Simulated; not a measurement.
# Preparing AlPO4 (P3_121) as a host crystal, part 3 of 3

Aim: the runs on the perfect crystal AlPO4 (P3_121) that a defect calculation needs first.

Plane-wave PAW DFT, LDA; single point of the host's primitive cell on a dense mesh (the session's first sound run).

So far: Starting point; Primitive cell on a dense mesh; Self-consistent run; Defect free supercell relaxed from its symmetric sites.

## 5. Defect free supercell relaxed from displaced atoms

This step: plane-wave PAW DFT, LDA; relaxation of the defect-free supercell from random displacements, a test of the host's stability.

The input, pristine.rattled/input.yaml:

```yaml
crystal:
  lattice:
    - [9.7710132992, 5.71e-08, 0.0]
    - [-7.3282600485, 12.6929185639, 0.0]
    - [0.0, 0.0, 10.8476366145]
  atoms:
    - { symbol: Al, position: [0.2307286312, 0.0, 0.3333333333] }
    - { symbol: Al, position: [0.0, 0.1538190875, 0.6666666667] }
    - { symbol: Al, position: [0.2692713688, 0.1795142458, 0.0] }
    - { symbol: P, position: [0.230281473, 0.0, 0.8333333333] }
    - { symbol: P, position: [0.0, 0.153520982, 0.1666666667] }
    - { symbol: P, position: [0.269718527, 0.1798123513, 0.5] }
    - { symbol: O, position: [0.1331602813, 0.136985227, 0.1197085146] }
    - { symbol: O, position: [0.2945221596, 0.2851216272, 0.4530418479] }
    - { symbol: O, position: [0.0723175592, 0.2445598125, 0.7863751813] }
    - { symbol: O, position: [0.4276824408, 0.1963481064, 0.5469581521] }
    - { symbol: O, position: [0.3668397188, 0.0482117061, 0.2136248187] }
    - { symbol: O, position: [0.2054778404, 0.0887735208, 0.8802914854] }
    - { symbol: O, position: [0.207496055, 0.10035104, 0.3942738334] }
    - { symbol: O, position: [0.34947344, 0.0379796633, 0.7276071667] }
    - { symbol: O, position: [0.443030505, 0.19500263, 0.0609405] }
    - { symbol: O, position: [0.056969495, 0.2329822934, 0.2723928333] }
    - { symbol: O, position: [0.292503945, 0.29535367, 0.9390595] }
    - { symbol: O, position: [0.15052656, 0.1383307033, 0.6057261666] }
    - { symbol: Al, position: [0.2307286312, 0.3333333333, 0.3333333333] }
    - { symbol: Al, position: [0.0, 0.4871524208, 0.6666666667] }
    - { symbol: Al, position: [0.2692713688, 0.5128475792, 0.0] }
    - { symbol: P, position: [0.230281473, 0.3333333333, 0.8333333333] }
    - { symbol: P, position: [0.0, 0.4868543154, 0.1666666667] }
    - { symbol: P, position: [0.269718527, 0.5131456846, 0.5] }
    - { symbol: O, position: [0.1331602813, 0.4703185603, 0.1197085146] }
    - { symbol: O, position: [0.2945221596, 0.6184549605, 0.4530418479] }
    - { symbol: O, position: [0.0723175592, 0.5778931458, 0.7863751813] }
    - { symbol: O, position: [0.4276824408, 0.5296814397, 0.5469581521] }
    - { symbol: O, position: [0.3668397188, 0.3815450395, 0.2136248187] }
    - { symbol: O, position: [0.2054778404, 0.4221068542, 0.8802914854] }
[... 72 atom lines left out ...]
    - { symbol: O, position: [0.707496055, 0.7670177066, 0.3942738334] }
    - { symbol: O, position: [0.84947344, 0.70464633, 0.7276071667] }
    - { symbol: O, position: [0.943030505, 0.8616692967, 0.0609405] }
    - { symbol: O, position: [0.556969495, 0.89964896, 0.2723928333] }
    - { symbol: O, position: [0.792503945, 0.9620203367, 0.9390595] }
    - { symbol: O, position: [0.65052656, 0.80499737, 0.6057261666] }
basis:
  ecutwfc: 420
  xc_grid: 2
hamiltonian:
  xc: lda
kpoints:
  mp_grid: { grid: [1, 1, 1] }
scf:
  occupations: { method: fermi_dirac, width: 0.01 }
  max_iter: 80
output:
  forces: true
relax:
  f_tol: 0.01
  max_steps: 120
  random_displacement: { amplitude: 0.08, seed: 57 }
checkpoint:
  write: "../pristine.rattled.run"
  compress: false
  write_wavefunctions: false
  write_every: 100000
```

Started as:

```bash
$ dft run input.yaml --threads 4 --pin off --max-ram 7536MiB --backend cpu --events-out ev --progress --plain --runs-dir out
```

Numbers of over 12 decimals in the logs are rounded to 6 here.

The program printed:

```text
[...]
Crystal: 108 atoms, lattice volume = 1345.353 Å³
Basis set: ecut = 420 eV, 26349 PW (Γ), exchange–correlation on 144×200×150 points (8 copies of the dense FFT grid, shifted against one another)
Bands: 396, of which v1, the nominal top of the filled ones, is band 288 counted from 1 (287 counted from 0)
Symmetry: 1 space group operations
k-points: 1
[...]
SCF iter   1: F=—  HF=-62375.408168 eV  |F-HF|=—  |Δ(HF+E_count)|=         —  Δρ=1.33e-2  dr2=2.17e0  ethr=1.77e-3  ⟨swp⟩=7.0  Hψ=2080  notcnv=0  defer=82
[...]
SCF iter   8: F=-62374.751749 eV  HF=-62374.751749 eV  |F-HF|=2.82e-8  |Δ(HF+E_count)|=   1.01e-6  Δρ=5.79e-6  dr2=3.09e-7  ethr=4.34e-10  ⟨swp⟩=6.0  Hψ=1235  notcnv=0
SCF 1 converged in 8 iterations: F = -62374.751749 eV  dr2 = 3.09e-7
[...]
relax step   1: F+E_penalty+E_count = -62374.75174946 eV  Δ(F+E_penalty+E_count) = +0.000e0 eV  max|allowed force component| = 8.466e0 eV/Å  Δτ_max = 0.0000 Å  (8 SCF iters, dr2 threshold 2.50e-6 eV, accepted)
[... the SCF cycles and remarks between the steps are left out from here to the last step ...]
relax step   2: F+E_penalty+E_count = -62382.08037962 eV  Δ(F+E_penalty+E_count) = -7.329e0 eV  max|allowed force component| = 4.737e0 eV/Å  Δτ_max = 0.0626 Å  (6 SCF iters, dr2 threshold 1.00e-4 eV, accepted)
relax step   3: F+E_penalty+E_count = -62387.26384345 eV  Δ(F+E_penalty+E_count) = -5.183e0 eV  max|allowed force component| = 1.035e-1 eV/Å  Δτ_max = 0.1031 Å  (7 SCF iters, dr2 threshold 1.00e-4 eV, accepted)
relax step   4: F+E_penalty+E_count = -62387.28135010 eV  Δ(F+E_penalty+E_count) = -1.751e-2 eV  max|allowed force component| = 8.523e-3 eV/Å  Δτ_max = 0.0404 Å  (7 SCF iters, dr2 threshold 6.69e-7 eV, accepted)
[...]
SCF iter   2: F=-62387.281350 eV  HF=-62387.281350 eV  |F-HF|=2.04e-8  |Δ(HF+E_count)|=   2.07e-8  Δρ=2.21e-6  dr2=8.01e-8  ethr=1.74e-11  ⟨swp⟩=3.0  Hψ=1276  notcnv=0
SCF 5 converged in 2 iterations: F = -62387.281350 eV  dr2 = 8.01e-8
relax step   5: F+E_penalty+E_count = -62387.28135013 eV  Δ(F+E_penalty+E_count) = -3.302e-8 eV  max|allowed force component| = 8.517e-3 eV/Å  Δτ_max = 0.0000 Å  (2 SCF iters, accepted)
SCF converged after 2 iterations
Free energy (F): -62387.281350 eV
[...]
Internal energy: -62387.281350 eV  (E = F + TS)
E sigma→0 (E₀):  -62387.281350 eV
Fermi energy:    5.123681 eV
[...]
--- Forces (eV/Å), atoms counted from 1 ---
  atom   1  Al     0.00125952     0.00576890    -0.00064801
  atom   2  Al     0.00285127     0.00085212    -0.00360013
  atom   3  Al     0.00269665     0.00351181     0.00261536
  atom   4  P      0.00093271    -0.00017892    -0.00113118
  atom   5  P      0.00270578     0.00203466    -0.00343114
  atom   6  P      0.00365346     0.00038361     0.00184808
  atom   7  O     -0.00838178     0.00270816     0.00330837
  atom   8  O      0.00069005     0.00439979    -0.00213710
  atom   9  O     -0.00183734    -0.00132255     0.00191398
  atom  10  O     -0.00441780    -0.00230195    -0.00188390
  atom  11  O     -0.00478689    -0.00851679     0.00537897
  atom  12  O      0.00282762    -0.00051647    -0.00260410
  atom  13  O     -0.00133270    -0.00158903    -0.00437492
  atom  14  O     -0.00429985    -0.00001045     0.00009160
  atom  15  O     -0.00021352     0.00272293    -0.00217745
  atom  16  O     -0.00132753     0.00086759    -0.00026189
  atom  17  O     -0.00361389    -0.00043841    -0.00336848
  atom  18  O     -0.00056682    -0.00097351     0.00457278
  atom  19  Al     0.00266940    -0.00069505     0.00092821
  atom  20  Al     0.00190982     0.00024025    -0.00162819
  atom  21  Al     0.00604654    -0.00141517     0.00286016
  atom  22  P      0.00352945    -0.00249437    -0.00036021
  atom  23  P     -0.00017985    -0.00261663    -0.00194588
  atom  24  P      0.00622712    -0.00400227     0.00601982
  atom  25  O     -0.00424727     0.00369163     0.00217384
  atom  26  O     -0.00195806     0.00752224    -0.00089351
  atom  27  O      0.00020698    -0.00076839     0.00443163
  atom  28  O     -0.00634214    -0.00030693    -0.00064294
  atom  29  O     -0.00031616    -0.00493806     0.00262076
  atom  30  O     -0.00028269     0.00253377    -0.00408611
  atom  31  O     -0.00070918    -0.00008316    -0.00011005
  atom  32  O     -0.00183945     0.00093243    -0.00044959
  atom  33  O      0.00066050     0.00342099    -0.00336351
  atom  34  O      0.00003477    -0.00075482     0.00527675
  atom  35  O     -0.00043591     0.00399156    -0.00171995
  atom  36  O      0.00056210    -0.00109257     0.00406833
  atom  37  Al     0.00280789    -0.00389310     0.00102126
  atom  38  Al     0.00380792    -0.00126399     0.00126919
  atom  39  Al    -0.00211326     0.00275548     0.00153920
  atom  40  P      0.00242293     0.00176812    -0.00058964
[...]
atom  97  O     -0.00570135     0.00061475     0.00211122
  atom  98  O      0.00046146     0.00592438    -0.00113860
  atom  99  O     -0.00172259    -0.00489069     0.00039139
  atom 100  O     -0.00354987     0.00016551     0.00111646
  atom 101  O     -0.00268519    -0.00833636     0.00086055
  atom 102  O     -0.00025846     0.00139798    -0.00264207
  atom 103  O      0.00274310     0.00248339     0.00069445
  atom 104  O      0.00038912    -0.00114487     0.00041591
  atom 105  O     -0.00073715     0.00135050    -0.00409628
  atom 106  O      0.00252665    -0.00505761     0.00186324
  atom 107  O     -0.00223951    -0.00146086     0.00344023
  atom 108  O      0.00186811    -0.00061627     0.00298787
  max |Σ_I F_I| component: 7.55e-5 eV/Å
--- Relaxed structure (5 steps of the walk, 5 accepted, 0 SCFs on fresh bases) ---
  F+E_penalty+E_count = -62387.28135013 eV   max|allowed force component| = 8.517e-3 eV/Å
  atoms:
    - { symbol: Al, position: [0.231075, 0.000231, 0.333522] }
    - { symbol: Al, position: [-0.000277, 0.153781, 0.667047] }
    - { symbol: Al, position: [0.269419, 0.179440, 0.000265] }
    - { symbol: P, position: [0.229437, -0.000135, 0.833372] }
    - { symbol: P, position: [0.000245, 0.153243, 0.167068] }
    - { symbol: P, position: [0.269744, 0.179987, 0.500419] }
    - { symbol: O, position: [0.133297, 0.136675, 0.119944] }
    - { symbol: O, position: [0.294668, 0.285358, 0.453565] }
    - { symbol: O, position: [0.072189, 0.244075, 0.787177] }
    - { symbol: O, position: [0.427466, 0.196632, 0.548059] }
    - { symbol: O, position: [0.367414, 0.048110, 0.213966] }
    - { symbol: O, position: [0.205388, 0.088966, 0.880281] }
    - { symbol: O, position: [0.208387, 0.100798, 0.394422] }
    - { symbol: O, position: [0.349007, 0.037593, 0.727917] }
    - { symbol: O, position: [0.443105, 0.194765, 0.061114] }
    - { symbol: O, position: [0.057158, 0.232599, 0.272894] }
    - { symbol: O, position: [0.292805, 0.295427, 0.939613] }
    - { symbol: O, position: [0.149756, 0.138071, 0.605575] }
    - { symbol: Al, position: [0.230709, 0.333255, 0.333655] }
    - { symbol: Al, position: [-0.000595, 0.486869, 0.666729] }
    - { symbol: Al, position: [0.268641, 0.512566, 0.000396] }
    - { symbol: P, position: [0.230047, 0.333092, 0.833934] }
    - { symbol: P, position: [-0.000250, 0.486881, 0.167120] }
    - { symbol: P, position: [0.269382, 0.513138, 0.499990] }
    - { symbol: O, position: [0.132604, 0.470084, 0.120076] }
    - { symbol: O, position: [0.294425, 0.618474, 0.452975] }
    - { symbol: O, position: [0.071538, 0.577463, 0.786572] }
    - { symbol: O, position: [0.427159, 0.529650, 0.547354] }
    - { symbol: O, position: [0.366557, 0.381201, 0.213823] }
    - { symbol: O, position: [0.204881, 0.421717, 0.880837] }
    - { symbol: O, position: [0.207477, 0.433710, 0.394228] }
    - { symbol: O, position: [0.348967, 0.371122, 0.728025] }
    - { symbol: O, position: [0.442435, 0.528142, 0.061317] }
    - { symbol: O, position: [0.057029, 0.566702, 0.272444] }
    - { symbol: O, position: [0.291484, 0.628293, 0.939518] }
    - { symbol: O, position: [0.149872, 0.471550, 0.605478] }
    - { symbol: Al, position: [0.230650, 0.666962, 0.333579] }
    - { symbol: Al, position: [-0.001182, 0.820441, 0.666757] }
    - { symbol: Al, position: [0.268258, 0.845875, 0.000285] }
    - { symbol: P, position: [0.229233, 0.666282, 0.833842] }
    - { symbol: P, position: [-0.000216, 0.820348, 0.167294] }
    - { symbol: P, position: [0.269096, 0.846549, 0.500538] }
    - { symbol: O, position: [0.132741, 0.803593, 0.120359] }
    - { symbol: O, position: [0.294376, 0.951918, 0.453391] }
    - { symbol: O, position: [0.071293, 0.911538, 0.786097] }
    - { symbol: O, position: [0.426801, 0.863028, 0.547951] }
    - { symbol: O, position: [0.366922, 0.715355, 0.214077] }
    - { symbol: O, position: [0.203955, 0.754817, 0.880937] }
    - { symbol: O, position: [0.207150, 0.767079, 0.394826] }
    - { symbol: O, position: [0.348683, 0.704577, 0.728309] }
    - { symbol: O, position: [0.442375, 0.861653, 0.060744] }
    - { symbol: O, position: [0.057061, 0.900142, 0.272659] }
    - { symbol: O, position: [0.290830, 0.961475, 0.939219] }
    - { symbol: O, position: [0.149450, 0.805067, 0.605932] }
    - { symbol: Al, position: [0.730525, 0.000139, 0.333370] }
    - { symbol: Al, position: [0.499656, 0.153466, 0.667169] }
    - { symbol: Al, position: [0.769828, 0.179590, 0.000341] }
    - { symbol: P, position: [0.730261, 2.283582448383791e-6, 0.833558] }
    - { symbol: P, position: [0.500301, 0.153469, 0.166879] }
    - { symbol: P, position: [0.769504, 0.179933, 0.500432] }
    - { symbol: O, position: [0.633584, 0.137088, 0.119918] }
    - { symbol: O, position: [0.793890, 0.285235, 0.453842] }
    - { symbol: O, position: [0.572591, 0.243990, 0.787049] }
    - { symbol: O, position: [0.927454, 0.196865, 0.547917] }
[...]
- { symbol: Al, position: [0.730350, 0.333386, 0.333935] }
    - { symbol: Al, position: [0.499268, 0.487045, 0.667086] }
    - { symbol: Al, position: [0.768885, 0.512505, 2.7941282999398816e-6] }
    - { symbol: P, position: [0.730535, 0.333034, 0.833615] }
    - { symbol: P, position: [0.499595, 0.486488, 0.166725] }
    - { symbol: P, position: [0.768925, 0.513040, 0.500446] }
[...]
- { symbol: Al, position: [0.730059, 0.666510, 0.333786] }
    - { symbol: Al, position: [0.499208, 0.820395, 0.667404] }
    - { symbol: Al, position: [0.769121, 0.846278, 0.000376] }
    - { symbol: P, position: [0.729534, 0.666472, 0.833785] }
    - { symbol: P, position: [0.499667, 0.820632, 0.166728] }
    - { symbol: P, position: [0.768180, 0.846019, 0.500162] }
    - { symbol: O, position: [0.632982, 0.804203, 0.119972] }
    - { symbol: O, position: [0.793076, 0.951324, 0.453177] }
    - { symbol: O, position: [0.572096, 0.911213, 0.786978] }
    - { symbol: O, position: [0.926186, 0.862549, 0.546936] }
    - { symbol: O, position: [0.866775, 0.715173, 0.214603] }
    - { symbol: O, position: [0.704762, 0.755153, 0.881090] }
    - { symbol: O, position: [0.705704, 0.766466, 0.394524] }
    - { symbol: O, position: [0.848582, 0.704632, 0.727967] }
    - { symbol: O, position: [0.942684, 0.861606, 0.061431] }
    - { symbol: O, position: [0.556453, 0.900447, 0.272081] }
    - { symbol: O, position: [0.792925, 0.962138, 0.939075] }
    - { symbol: O, position: [0.649198, 0.804591, 0.606016] }
```

Run time: 29 s. Hardware: 4 threads of AMD EPYC 9R14 (Zen 4), shared host; peak memory 1.7 GiB.

Relaxation path:

| step | energy less that of the first step (eV) | largest force component (eV/Å) |
| --- | --- | --- |
| 1 | 0.0000 | 8.4655 |
| 2 | -7.3286 | 4.7369 |
| 3 | -12.5121 | 0.1035 |
| 4 | -12.5296 | 0.0085 |
| 5 | -12.5296 | 0.0085 |

The atoms that moved most (Å, from the sites as typed, ahead of the random displacement, the mean shift of all atoms taken out):

| atom | dx | dy | dz | length |
| --- | --- | --- | --- | --- |
| O106 | -0.008 | 0.011 | -0.007 | 0.015 |
| O45 | -0.009 | 0.005 | -0.007 | 0.012 |
| O63 | 0.010 | -0.006 | 0.004 | 0.012 |
| O103 | -0.010 | -0.006 | -0.001 | 0.012 |
| O67 | 0.008 | 0.008 | -0.004 | 0.012 |
| O53 | -0.009 | -0.006 | -0.002 | 0.011 |
| O13 | 0.008 | 0.007 | -0.002 | 0.011 |
| O64 | -0.003 | 0.008 | 0.007 | 0.011 |

The relaxation ends 116 meV an atom lower than the displaced start, with a largest force component of 0.0085 eV/Å.

## 6. Outcome

* supercell relaxed in its symmetry less the displaced and relaxed one: 0.000 eV
* energy an atom at the zone centre alone less that on the dense mesh: 0.000 eV

In words: Step 5: The energy fell by 12.530 eV from the randomly displaced start; against the sites as typed, O106 ends farthest off, by 0.02 Å, once the mean shift is taken out. The displaced cell ends within 0.01 eV of the symmetric one relaxed in its symmetry, so no lower structure shows in this supercell. All at zero temperature.

[Logs are printed without paths, hosts, clocks, repeated set-up lines and the standing remarks that a program may print on its own settings, such as how far it seeks lower states.]

[Hosts, paths, dates, database ids (printed as entryN), source tags and the programs' standing remarks are cut or masked in the printed files.]

[Runs of the host that timed out are not shown.]

[For some hosts the program warned that the k-mesh of the response run may be too coarse for force constants and the static dielectric constant; such warnings are not always shown.]
